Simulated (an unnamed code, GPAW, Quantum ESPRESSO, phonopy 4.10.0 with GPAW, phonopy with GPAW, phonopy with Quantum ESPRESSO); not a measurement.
# Cl (Cmce): modes at Γ in several programs

Wanted: relaxed cell and Γ modes of Cl (Cmce), from more than one program.

Method: DFT LDA, scalar-relativistic, plane waves, GPAW PAW setups (first level), in GPAW 26.7.0.

**1. Set-up**

Symmetry: Cmce, No. 64, orthorhombic system. Conventional cell: a = 6.290 Å, b = 4.500 Å, c = 8.210 Å, α = 90.00°, β = 90.00°, γ = 90.00°. Cl has 1 Cl at 2.02 Å nearest.

**2. A probe with smearing**

A cheap run with smearing and empty bands tells whether the crystal has a gap, which sets the smearing width and the k meshes later on.

This step: DFT LDA, scalar-relativistic, plane waves, PAW (unnamed code).

Contents of input.yaml:

```yaml
crystal:
  lattice:
    - [3.145, -2.25, 0.0]
    - [3.145, 2.25, 0.0]
    - [0.0, 0.0, 8.21]
  atoms:
    - { symbol: Cl, position: [0.87, 0.13, 0.1] }
    - { symbol: Cl, position: [0.63, 0.37, 0.6] }
    - { symbol: Cl, position: [0.13, 0.87, 0.9] }
    - { symbol: Cl, position: [0.37, 0.63, 0.4] }
kpoints:
  mp_grid: { grid: [6, 6, 2] }
hamiltonian:
  xc: lda
scf:
  occupations: { method: gaussian, width: 0.1 }
output:
  forces: true
  stress: true
  eigenvalues: true
```

Command:

```
$ dft run input.yaml --threads 2 --pin off --max-ram 5120MiB --backend cpu --events-out ev --progress --plain --runs-dir out
```

Numbers of over 12 decimals in the logs are rounded to 6 here.

Output:

```text
Engine: dft, x86_64-unknown-linux-gnu
Pseudopotentials: kind: paw
Pseudopotential: Cl, paw, valence charge 7, recommended cutoff 420 eV (normal), Cl.paw
Functional definition: SPW92
  exchange = slater_x
  correlation = pw_c
Crystal: 4 atoms, lattice volume = 116.192 Å³
Basis set: ecut = 420 eV, 2299 PW (Γ)
Bands: 18, of which v1, the nominal top of the filled ones, is band 14 counted from 1 (13 counted from 0)
Symmetry: 8 space group operations
Space group: Cmce (ITA 64), of the structure as read, at distance tolerance 4.9e-5 Å
k-points: 26 of 72
Non-local potential: Cl, projectors of the file, l = 0: 2, l = 1: 2, l = 2: 2
PAW form: soft (Blöchl's): semilocal exchange-correlation on the pseudo side does not see the compensation charge
PAW frozen core: Cl, regenerated for the run's functional, and the local potential with it (the file was generated under x = pbe(κ = 0.804, μ = 0.219515), c = pbe(β = 0.066725))
[...]
E_smearing   = -0.000000  (= −TS)
  E_closure    = 0.000000  (closes the sum)
  Σ components = -4175.895190   (vs F -4175.895190, Δ=0.00e0)
--- Forces (eV/Å), atoms counted from 1 ---
  atom   1  Cl     0.00000000    -0.17791309    -0.06952671
  atom   2  Cl     0.00000000     0.17791309    -0.06952671
  atom   3  Cl     0.00000000     0.17791309     0.06952671
  atom   4  Cl     0.00000000    -0.17791309     0.06952671
  max |Σ_I F_I| component: 0.00e0 eV/Å
--- Stress (GPa, compression-positive) ---
       -1.184412       0.000000       0.000000
        0.000000      -2.729039       0.000000
        0.000000       0.000000      -3.280091
  P = ⅓ Tr σ = -2.3978 GPa (-23.978 kbar)
--- Band table (eV; the first three rows and the last of 26) ---
  k-point 0: bands = [... 10 lower, -0.5108, -0.1948, 0.0775, 0.1768, 2.5648, 3.1730, 6.6468, 7.3074]
  k-point 1: bands = [... 10 lower, -0.4517, -0.4517, 0.1267, 0.1267, 2.7644, 2.7644, 7.2437, 7.2437]
  k-point 2: bands = [... 10 lower, -0.3158, -0.0905, 0.0245, 0.1143, 2.5685, 3.1394, 7.1733, 7.6130]
  k-point 25: bands = [... 10 lower, -0.5114, -0.5114, -0.2555, -0.2555, 2.6810, 2.6810, 8.7699, 8.7699]
[key lines of the parts left out:]
SCF converged after 6 iterations
Free energy (F): -4175.895190 eV
Fermi energy:    1.397417 eV
```

The job ended after 1.5 s (2 threads of Intel Xeon 6975P-C (Granite Rapids), shared host; peak memory 0.39 GiB; 2.1 s of CPU time).

Numbers from this step:

```yaml
pressure: -2.398 GPa
gap_on_the_k_mesh: 2.333 eV
volume_per_atom: 29.05 Å³
```

A gap of 2.3 eV opens on this mesh, so the crystal is taken as an insulator; the start stands at -2.4 GPa.

**3. Relaxing the cell, GPAW LDA**

A level has its own equilibrium cell, which is sought here; levels that aren't relaxed below take the first one's cell. Plane waves don't move with the atoms and converge with the cutoff; the PAW setups add fixed atomic parts.

This step: DFT LDA, scalar-relativistic, plane waves, GPAW PAW setups (GPAW 26.7.0).

Contents of relax.py:

```python
import os
import numpy as np
from ase.io import read, write
from gpaw import GPAW, PW, FermiDirac
from ase.constraints import FixSymmetry
from ase.optimize import BFGS
from ase.filters import FrechetCellFilter

def calculator(label):
    return GPAW(mode=PW(650), xc='LDA', kpts={'size': (6, 6, 4), 'gamma': True}, occupations=FermiDirac(0.01),
                convergence={'forces': 1e-4, 'density': 1e-7}, maxiter=200, txt=label + '.txt')

atoms = read('POSCAR')
atoms.set_constraint(FixSymmetry(atoms, symprec=1e-3))
atoms.calc = calculator('relax')
opt = BFGS(FrechetCellFilter(atoms), trajectory='relax.traj')
if not opt.run(fmax=0.002, steps=80):
    raise RuntimeError('relaxation not converged')
print('cell', atoms.cell.cellpar().round(4), 'volume per atom', round(atoms.get_volume() / len(atoms), 4))
```

Contents of POSCAR:

```
Cl
 1.0000000000000000
     3.1450000000000000   -2.2500000000000000    0.0000000000000000
     3.1450000000000000    2.2500000000000000    0.0000000000000000
     0.0000000000000000    0.0000000000000000    8.2100000000000009
 Cl 
   4
Direct
  0.8700000000000001  0.1300000000000000  0.1000000000000000
  0.6300000000000000  0.3700000000000000  0.6000000000000000
  0.1300000000000001  0.8700000000000000  0.9000000000000000
  0.3700000000000001  0.6300000000000000  0.4000000000000001
```

Command:

```
$ mpirun -n 2 gpaw python relax.py
```

Output:

```text
[clock times left out]
Step          Energy          fmax
BFGS:    0       -8.706162        0.563853
BFGS:    1       -8.714851        0.482433
BFGS:    2       -8.757507        0.662002
BFGS:    3       -8.794542        0.925776
BFGS:    4       -8.886156        1.243701
BFGS:    5       -8.938072        0.850287
[...]
BFGS:   27       -9.051917        0.017783
BFGS:   28       -9.052053        0.002993
BFGS:   29       -9.052089        0.000226
cell [ 3.597   3.597   7.7836 90.     90.     62.0436] volume per atom 22.2382
cell [ 3.597   3.597   7.7836 90.     90.     62.0436] volume per atom 22.2382
```

Step by step (22 of 30):

```
step  energy less that of the first step (eV)  largest force (eV/Å)  volume (Å³)
   1                                   0.0000                0.1371       116.19
   2                                  -0.0087                0.1054       115.66
   4                                  -0.0884                0.9559       107.44
   5                                  -0.1800                1.3495        94.70
   7                                  -0.2842                0.1574        93.79
   8                                  -0.2865                0.1890        91.29
   9                                  -0.2898                0.1700        91.91
  11                                  -0.3071                0.1767        91.93
  12                                  -0.3184                0.1696        90.35
  13                                  -0.3241                0.1078        88.44
  15                                  -0.3260                0.0246        87.51
  16                                  -0.3266                0.0248        87.53
  18                                  -0.3322                0.0875        87.97
  19                                  -0.3385                0.0923        88.71
  20                                  -0.3434                0.0551        89.61
  22                                  -0.3450                0.0087        89.73
  23                                  -0.3450                0.0150        89.61
  24                                  -0.3450                0.0209        89.51
  26                                  -0.3452                0.0417        89.01
  27                                  -0.3455                0.0386        88.78
  29                                  -0.3459                0.0029        88.91
  30                                  -0.3459                0.0001        88.95
```

```csv
cell as run,before,after,change
a (Å),3.867,3.597,-7.0 %
b (Å),3.867,3.597,-7.0 %
c (Å),8.210,7.784,-5.2 %
γ (°),71.16,62.04,-12.8 %
volume (Å³/atom),29.05,22.24,-23.4 %
```

The atoms that moved most (Å, as changes of fractional coordinates times the final cell):

```
atom     dx      dy      dz  length
 Cl2  0.000  -0.032   0.108   0.112
 Cl3  0.000  -0.032  -0.108   0.112
 Cl4  0.000   0.032  -0.108   0.112
 Cl1  0.000   0.032   0.108   0.112
```

Final coordinates:

```
Cl
1.0
     3.08249   -1.85374    0.00000
     3.08249    1.85374    0.00000
     0.00000    0.00000    7.78357
Cl
4
Cartesian
  3.0825 -1.3397 0.8860
  3.0825 -0.5140 4.7778
  3.0825 1.3397 6.8976
  3.0825 0.5140 3.0058
```

Worked out from the results:

| Quantity | Value |
| --- | --- |
| volume per atom | 22.24 Å³ |

The cutoff is raised for this step, since the stress converges more slowly than the forces and a low one would shrink the cell.

**4. Forces on displaced atoms, GPAW LDA (own cell)**

At the zone centre all cells move alike, so single atoms of the unit cell are moved, by 0.02 Å along the few directions that symmetry leaves unlike.

Contents of forces.py:

```python
import os
import numpy as np
from ase.io import read, write
from gpaw import GPAW, PW, FermiDirac
from glob import glob
from ase.parallel import parprint, world

def calculator(label):
    return GPAW(mode=PW(400), xc='LDA', kpts={'size': (6, 6, 4), 'gamma': True}, occupations=FermiDirac(0.01),
                convergence={'forces': 1e-4, 'density': 1e-7}, maxiter=200, txt=label + '.txt')

forces = []
for name in sorted(glob('POSCAR-*')):
    atoms = read(name, format='vasp')
    atoms.calc = calculator(name.replace('POSCAR', 'disp'))
    forces.append(atoms.get_forces())
    parprint(name, 'energy', round(atoms.get_potential_energy(), 6), 'eV  largest force', round(float(abs(forces[-1]).max()), 5), 'eV/A', flush=True)
if world.rank == 0:
    np.save('forces.npy', np.array(forces))
```

Contents of POSCAR:

```
Cl
 1.0000000000000000
     3.0824900000000000   -1.8537436000000005    0.0000000000000000
     3.0824900000000000    1.8537436000000005    0.0000000000000000
     0.0000000000000000    0.0000000000000000    7.7835688000000003
 Cl 
   4
Direct
  0.8613537000000000  0.1386463000000000  0.1138283000000000
  0.6386463000000000  0.3613536999999999  0.6138283000000000
  0.1386463000000001  0.8613536999999999  0.8861717000000000
  0.3613537000000001  0.6386462999999999  0.3861717000000000
```

Contents of displace.py:

```python
import phonopy
from phonopy.interface.calculator import read_crystal_structure, write_supercells_with_displacements

cell, info = read_crystal_structure('POSCAR', interface_mode='vasp')
ph = phonopy.Phonopy(cell, supercell_matrix=[1, 1, 1], primitive_matrix='P')
ph.generate_displacements(distance=0.02)
write_supercells_with_displacements('vasp', ph.supercell, ph.supercells_with_displacements)
ph.save('phonopy_disp.yaml')
print(len(ph.supercells_with_displacements), 'displaced supercells of', len(ph.supercell), 'atoms')
```

Command:

```
$ python displace.py
$ mpirun -n 2 gpaw python forces.py
```

Output:

```text
POSCAR-001 energy -8.912907 eV  largest force 0.04562 eV/A
POSCAR-002 energy -8.91284 eV  largest force 0.05213 eV/A
POSCAR-003 energy -8.911023 eV  largest force 0.21628 eV/A
POSCAR-004 energy -8.911207 eV  largest force 0.21727 eV/A
```

Worked out from the results:

```yaml
net_force_left_over_by_displaced_cell: 0, 0, 1.00e-4, 1.70e-4 eV/Å
```

The largest force components lie between 0.046 and 0.22 eV/Å. The forces are taken at 400 eV, well under the cutoff of the relaxation, so they carry a larger basis error.

**5. From forces to phonons, GPAW LDA (own cell)**

Forces over shifts give the constants, symmetry fills in the rest, and the drift of the forces is removed so that the acoustic modes vanish at Γ.

Contents of phonons.py:

```python
import numpy as np
import phonopy

ph = phonopy.load('phonopy_disp.yaml', produce_fc=False, is_nac=False)
f = np.load('forces.npy')
ph.forces = f - f.mean(axis=1, keepdims=True)
ph.produce_force_constants()
ph.symmetrize_force_constants()
ph.run_qpoints([[0, 0, 0]])
print('THz', np.round(ph.qpoints.frequencies[0], 3))
ph.set_irreps([0, 0, 0], degeneracy_tolerance=0.05)
ph.show_irreps()
```

Command:

```
$ python phonons.py
```

Output:

```text
THz [-0.     0.     0.     0.843  1.949  2.744  4.244  4.49   5.437  6.233
 12.585 13.488]

-------------------------------
  Irreducible representations
-------------------------------
q-point: [0. 0. 0.]
Point group: mmm
Point group at q-point: mmm

Original rotation matrices:

     1         2         3         4         5         6
 --------  --------  --------  --------  --------  --------
  1  0  0  -1  0  0  -1  0  0   1  0  0   0  1  0   0 -1  0
  0  1  0   0 -1  0   0 -1  0   0  1  0   1  0  0  -1  0  0
  0  0  1   0  0 -1   0  0  1   0  0 -1   0  0 -1   0  0  1

     7         8
 --------  --------
  0 -1  0   0  1  0
 -1  0  0   1  0  0
  0  0 -1   0  0  1

Transformation matrix:

 0.500  0.500  0.000
-0.500  0.500  0.000
 0.000  0.000  1.000

Rotation matrices after transformation matrix:

     E         i        C2       sgxy       C2x      sgyz
 --------  --------  --------  --------  --------  --------
  1  0  0  -1  0  0  -1  0  0   1  0  0   1  0  0  -1  0  0
  0  1  0   0 -1  0   0 -1  0   0  1  0   0 -1  0   0  1  0
  0  0  1   0  0 -1   0  0  1   0  0 -1   0  0 -1   0  0  1

    C2y      sgxz
 --------  --------
 -1  0  0   1  0  0
  0  1  0   0 -1  0
  0  0 -1   0  0  1

Character table:

  1 (   0.000): Not found. Try adjusting tolerance value in IRREPS.
    ( 3,   0.0) ( 3, 180.0) ( 1, 180.0) ( 1,   0.0) ( 1, 180.0) ( 1,   0.0)
    ( 1, 180.0) ( 1,   0.0)

  4 (   0.843): B1u
    ( 1,   0.0) ( 1, 180.0) ( 1,   0.0) ( 1, 180.0) ( 1, 180.0) ( 1,   0.0)
    ( 1, 180.0) ( 1,   0.0)

  5 (   1.949): Au
    ( 1,   0.0) ( 1, 180.0) ( 1,   0.0) ( 1, 180.0) ( 1,   0.0) ( 1, 180.0)
    ( 1,   0.0) ( 1, 180.0)

  6 (   2.744): B1g
    ( 1,   0.0) ( 1,   0.0) ( 1,   0.0) ( 1,   0.0) ( 1, 180.0) ( 1, 180.0)
    ( 1, 180.0) ( 1, 180.0)

  7 (   4.244): B2g
    ( 1,   0.0) ( 1,   0.0) ( 1, 180.0) ( 1, 180.0) ( 1, 180.0) ( 1, 180.0)
    ( 1,   0.0) ( 1,   0.0)

  8 (   4.490): B2u
    ( 1,   0.0) ( 1, 180.0) ( 1, 180.0) ( 1,   0.0) ( 1, 180.0) ( 1,   0.0)
    ( 1,   0.0) ( 1, 180.0)

  9 (   5.437): Ag
    ( 1,   0.0) ( 1,   0.0) ( 1,   0.0) ( 1,   0.0) ( 1,   0.0) ( 1,   0.0)
    ( 1,   0.0) ( 1,   0.0)

 10 (   6.233): B3g
    ( 1,   0.0) ( 1,   0.0) ( 1, 180.0) ( 1, 180.0) ( 1,   0.0) ( 1,   0.0)
    ( 1, 180.0) ( 1, 180.0)

 11 (  12.585): Ag
    ( 1,   0.0) ( 1,   0.0) ( 1,   0.0) ( 1,   0.0) ( 1,   0.0) ( 1,   0.0)
    ( 1,   0.0) ( 1,   0.0)

 12 (  13.488): B3g
    ( 1,   0.0) ( 1,   0.0) ( 1, 180.0) ( 1, 180.0) ( 1,   0.0) ( 1,   0.0)
    ( 1, 180.0) ( 1, 180.0)
```

Worked out from the results:

```yaml
highest_optical_zone_centre_mode_no_lo_to_term: 449.9 cm⁻¹
lowest_optical_zone_centre_mode: 28.12 cm⁻¹
```

No LO-TO term; unit eigenvectors of the mass-weighted matrix. Modes at Γ:

| mode | frequency (cm⁻¹) |
| --- | --- |
| 1 | 0.0 |
| 2 | 0.0 |
| 3 | 0.0 |
| 4 | 28.1 |
| 5 | 65.0 |
| 6 | 91.5 |
| 7 | 141.6 |
| 8 | 149.8 |
| 9 | 181.4 |
| 10 | 207.9 |
| 11 | 419.8 |
| 12 | 449.9 |

Displacements in mode 4 (28.1 cm⁻¹), the largest set to 1:
```
Cl1  0.00  1.00  0.00
Cl2  0.00 -1.00  0.00
Cl3  0.00  1.00  0.00
Cl4  0.00 -1.00  0.00
```

Displacements in mode 12 (449.9 cm⁻¹), the largest set to 1:
```
Cl1  0.00  0.57  1.00
Cl2  0.00  0.57 -1.00
Cl3  0.00 -0.57 -1.00
Cl4  0.00 -0.57  1.00
```

The lowest optical mode at Γ lies at 28 cm⁻¹.

**6. The level's own cell, Quantum ESPRESSO LDA**

A level has its own equilibrium cell, which is sought here; levels that aren't relaxed below take the first one's cell. Plane waves with GBRV ultrasoft potentials: the basis doesn't move with the atoms and converges with the cutoff.

This step: DFT LDA, plane waves, GBRV ultrasoft pseudopotentials (Quantum ESPRESSO 7.5).

Contents of relax.py:

```python
import os
import numpy as np
from ase.io import read, write
from ase.calculators.espresso import Espresso, EspressoProfile
from ase.constraints import FixSymmetry
from ase.optimize import BFGS
from ase.filters import FrechetCellFilter

def calculator(label):
    return Espresso(profile=EspressoProfile(command='mpirun -n 2 pw.x -nk 2', pseudo_dir=os.path.abspath('pseudo')), directory=label,
                    pseudopotentials={'Cl': 'Cl.upf'}, kpts=(8, 8, 4),
                    input_data=dict(ecutwfc=54.0, ecutrho=324.0, occupations='smearing', smearing='gaussian', degauss=0.002, conv_thr=1e-10,
                                    mixing_beta=0.7, electron_maxstep=200, tprnfor=True, tstress=True))

atoms = read('POSCAR')
atoms.set_constraint(FixSymmetry(atoms, symprec=1e-3))
atoms.calc = calculator('relax')
opt = BFGS(FrechetCellFilter(atoms), trajectory='relax.traj')
if not opt.run(fmax=0.002, steps=80):
    raise RuntimeError('relaxation not converged')
print('cell', atoms.cell.cellpar().round(4), 'volume per atom', round(atoms.get_volume() / len(atoms), 4))
```

POSCAR is that of step 4.

Command:

```
$ python relax.py
```

Output:

```text
[banners, grids, parts of the stress and lines that vanish by symmetry left out]
[clock times left out]
Step          Energy          fmax
BFGS:    0    -1811.615838        0.052705
BFGS:    1    -1811.615974        0.034023
BFGS:    2    -1811.616076        0.017987
BFGS:    3    -1811.616092        0.017438
[...]
BFGS:    7    -1811.616252        0.004015
BFGS:    8    -1811.616252        0.001250
cell [ 3.6     3.6     7.7936 90.     90.     62.0839] volume per atom 22.3126
```

Step by step:

| step | energy less that of the first step (eV) | largest force (eV/Å) | volume (Å³) |
| --- | --- | --- | --- |
| 1 | 0.0000 | 0.0527 | 88.95 |
| 2 | -0.0001 | 0.0340 | 88.95 |
| 3 | -0.0002 | 0.0013 | 88.94 |
| 4 | -0.0003 | 0.0009 | 88.95 |
| 5 | -0.0004 | 0.0051 | 89.18 |
| 6 | -0.0004 | 0.0048 | 89.19 |
| 7 | -0.0004 | 0.0039 | 89.24 |
| 8 | -0.0004 | 0.0025 | 89.25 |
| 9 | -0.0004 | 0.0006 | 89.25 |

| conventional cell, symmetrised | before | after | change |
| --- | --- | --- | --- |
| a (Å) | 6.165 | 6.169 | +0.1 % |
| b (Å) | 3.707 | 3.713 | +0.1 % |
| c (Å) | 7.784 | 7.794 | +0.1 % |
| volume (Å³/atom) | 22.24 | 22.31 | +0.3 % |

Final coordinates:

```cif
data_structure
_symmetry_space_group_name_H-M 'P 1'
_symmetry_Int_Tables_number 1
_cell_length_a 3.6000
_cell_length_b 3.6000
_cell_length_c 7.7936
_cell_angle_alpha 90.000
_cell_angle_beta 90.000
_cell_angle_gamma 62.084
_cell_volume 89.25
loop_
_atom_site_label
_atom_site_type_symbol
_atom_site_fract_x
_atom_site_fract_y
_atom_site_fract_z
_atom_site_occupancy
Cl1 Cl 0.86218 0.13782 0.11349 1
Cl2 Cl 0.63782 0.36218 0.61349 1
Cl3 Cl 0.13782 0.86218 0.88651 1
Cl4 Cl 0.36218 0.63782 0.38651 1
```

Numbers from this step:

```yaml
volume_per_atom: 22.31 Å³
```

Its volume is 0.3 % above that of the first level. The cutoff is raised for this step, since the stress converges more slowly than the forces and a low one would shrink the cell.

**7. Displaced cells, Quantum ESPRESSO LDA (own cell)**

Contents of forces.py:

```python
import os
import numpy as np
from ase.io import read, write
from ase.calculators.espresso import Espresso, EspressoProfile
from glob import glob

def calculator(label):
    return Espresso(profile=EspressoProfile(command='mpirun -n 2 pw.x -nk 2', pseudo_dir=os.path.abspath('pseudo')), directory=label,
                    pseudopotentials={'Cl': 'Cl.upf'}, kpts=(8, 8, 4),
                    input_data=dict(ecutwfc=40.0, ecutrho=240.0, occupations='smearing', smearing='gaussian', degauss=0.002, conv_thr=1e-10,
                                    mixing_beta=0.7, electron_maxstep=200, tprnfor=True, tstress=False))

forces = []
for name in sorted(glob('POSCAR-*')):
    atoms = read(name, format='vasp')
    atoms.calc = calculator(name.replace('POSCAR', 'disp'))
    forces.append(atoms.get_forces())
    print(name, 'energy', round(atoms.get_potential_energy(), 6), 'eV  largest force', round(float(abs(forces[-1]).max()), 5), 'eV/A', flush=True)
np.save('forces.npy', np.array(forces))
```

Contents of POSCAR:

```
Cl
 1.0000000000000000
     3.0844289999999992   -1.8563866999999992    0.0000000000000000
     3.0844289999999996    1.8563867000000001    0.0000000000000000
     0.0000000000000000    0.0000000000000000    7.7935777999999987
 Cl 
   4
Direct
  0.8621758000000000  0.1378242000000000  0.1134881000000000
  0.6378242000000001  0.3621758000000000  0.6134880999999999
  0.1378241999999999  0.8621758000000000  0.8865118999999999
  0.3621757999999999  0.6378242000000000  0.3865119000000000
```

displace.py is that of step 4.

Command:

```
$ python displace.py
$ python forces.py
```

Output:

```text
POSCAR-001 energy -1811.611029 eV  largest force 0.04851 eV/A
POSCAR-002 energy -1811.611012 eV  largest force 0.04954 eV/A
POSCAR-003 energy -1811.609294 eV  largest force 0.21107 eV/A
POSCAR-004 energy -1811.609168 eV  largest force 0.22684 eV/A
```

The largest force components lie between 0.049 and 0.23 eV/Å. The forces are taken at 40 Ry, well under the cutoff of the relaxation, so they carry a larger basis error.

(Part 1 of 2 ends here.)

[Host names and launcher messages were left out of these logs when they were recorded.]

[Logs are printed without paths, hosts, clocks, repeated set-up lines and the standing remarks that a program may print on its own settings, such as how far it seeks lower states.]

[Hosts, paths, dates, database ids (printed as entryN), source tags and the programs' standing remarks are cut or masked in the printed files.]
